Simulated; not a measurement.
Computed results, one entry a study.

## AlAu (Pm-3m): phonons and vibrational spectra

It takes space group Pm-3m (No. 221, cubic). The conventional cell has a = 3.177 Å, b = 3.177 Å, c = 3.177 Å, α = 90.00°, β = 90.00°, γ = 90.00°. Al has 8 Au at 2.75 Å nearest. Nearest to Au lie 8 Al at 2.75 Å. Farther neighbours are not listed.

```xyz
2
Lattice="3.1774 0.0000 0.0000 0.0000 3.1774 0.0000 0.0000 0.0000 3.1774" Properties=species:S:1:pos:R:3 pbc="T T T"
Al    0.0000    0.0000    0.0000
Au    1.5887    1.5887    1.5887
```

* method: DFT PBEsol, scalar-relativistic, plane waves, PAW; PAW set soft_1
* program: unnamed code
* settings of one run: cutoff 420 eV, 16×16×16 k-mesh, 4×4×4 q-mesh, Methfessel-Paxton occupations, smearing width 0.2 eV, PAW set soft 1
* cost: 2 runs, 3.7 min in all on 4 threads of Intel Xeon 6975P-C (Granite Rapids), shared host (the runs of this entry)
* notes: The program’s warnings: vibrations at or below zero. With no gap, or one that is small against the smearing, the frequencies hang on the k mesh and the smearing, most of all near Kohn anomalies. Spin-orbit coupling is left out, which can matter for the heavy elements here. The PAW files were made for PBE and serve the other functionals too. These are harmonic frequencies at zero temperature: anharmonic shifts, linewidths and thermal expansion are left out.
* space group (within 0.01 Å): Pm-3m
* volume per atom: 16.0 Å³
* electronic character: no gap on this mesh
* highest optical mode at the zone centre (no LO-TO term): 158 cm⁻¹
* lowest optical zone-centre mode: 158 cm⁻¹
* lowest mode on the q mesh (acoustic modes at Γ apart): -42.5 cm⁻¹
* highest frequency on the path or at a solved wavevector: 283 cm⁻¹
* imaginary modes on the 4×4×4 q mesh: yes

Modes are clearly imaginary (beyond 10i cm⁻¹) at 2 of the 10 irreducible wavevectors, most at q = (0, -0.5, -0.5) (42.5i cm⁻¹), so this structure is not a minimum of the energy. The optical modes at Γ form one degenerate level at 158 cm⁻¹.

[Logs are printed without paths, hosts, clocks, repeated set-up lines and the standing remarks that a program may print on its own settings, such as how far it seeks lower states.]

[Hosts, paths, dates, database ids (printed as entryN), source tags and the programs' standing remarks are cut or masked in the printed files.]
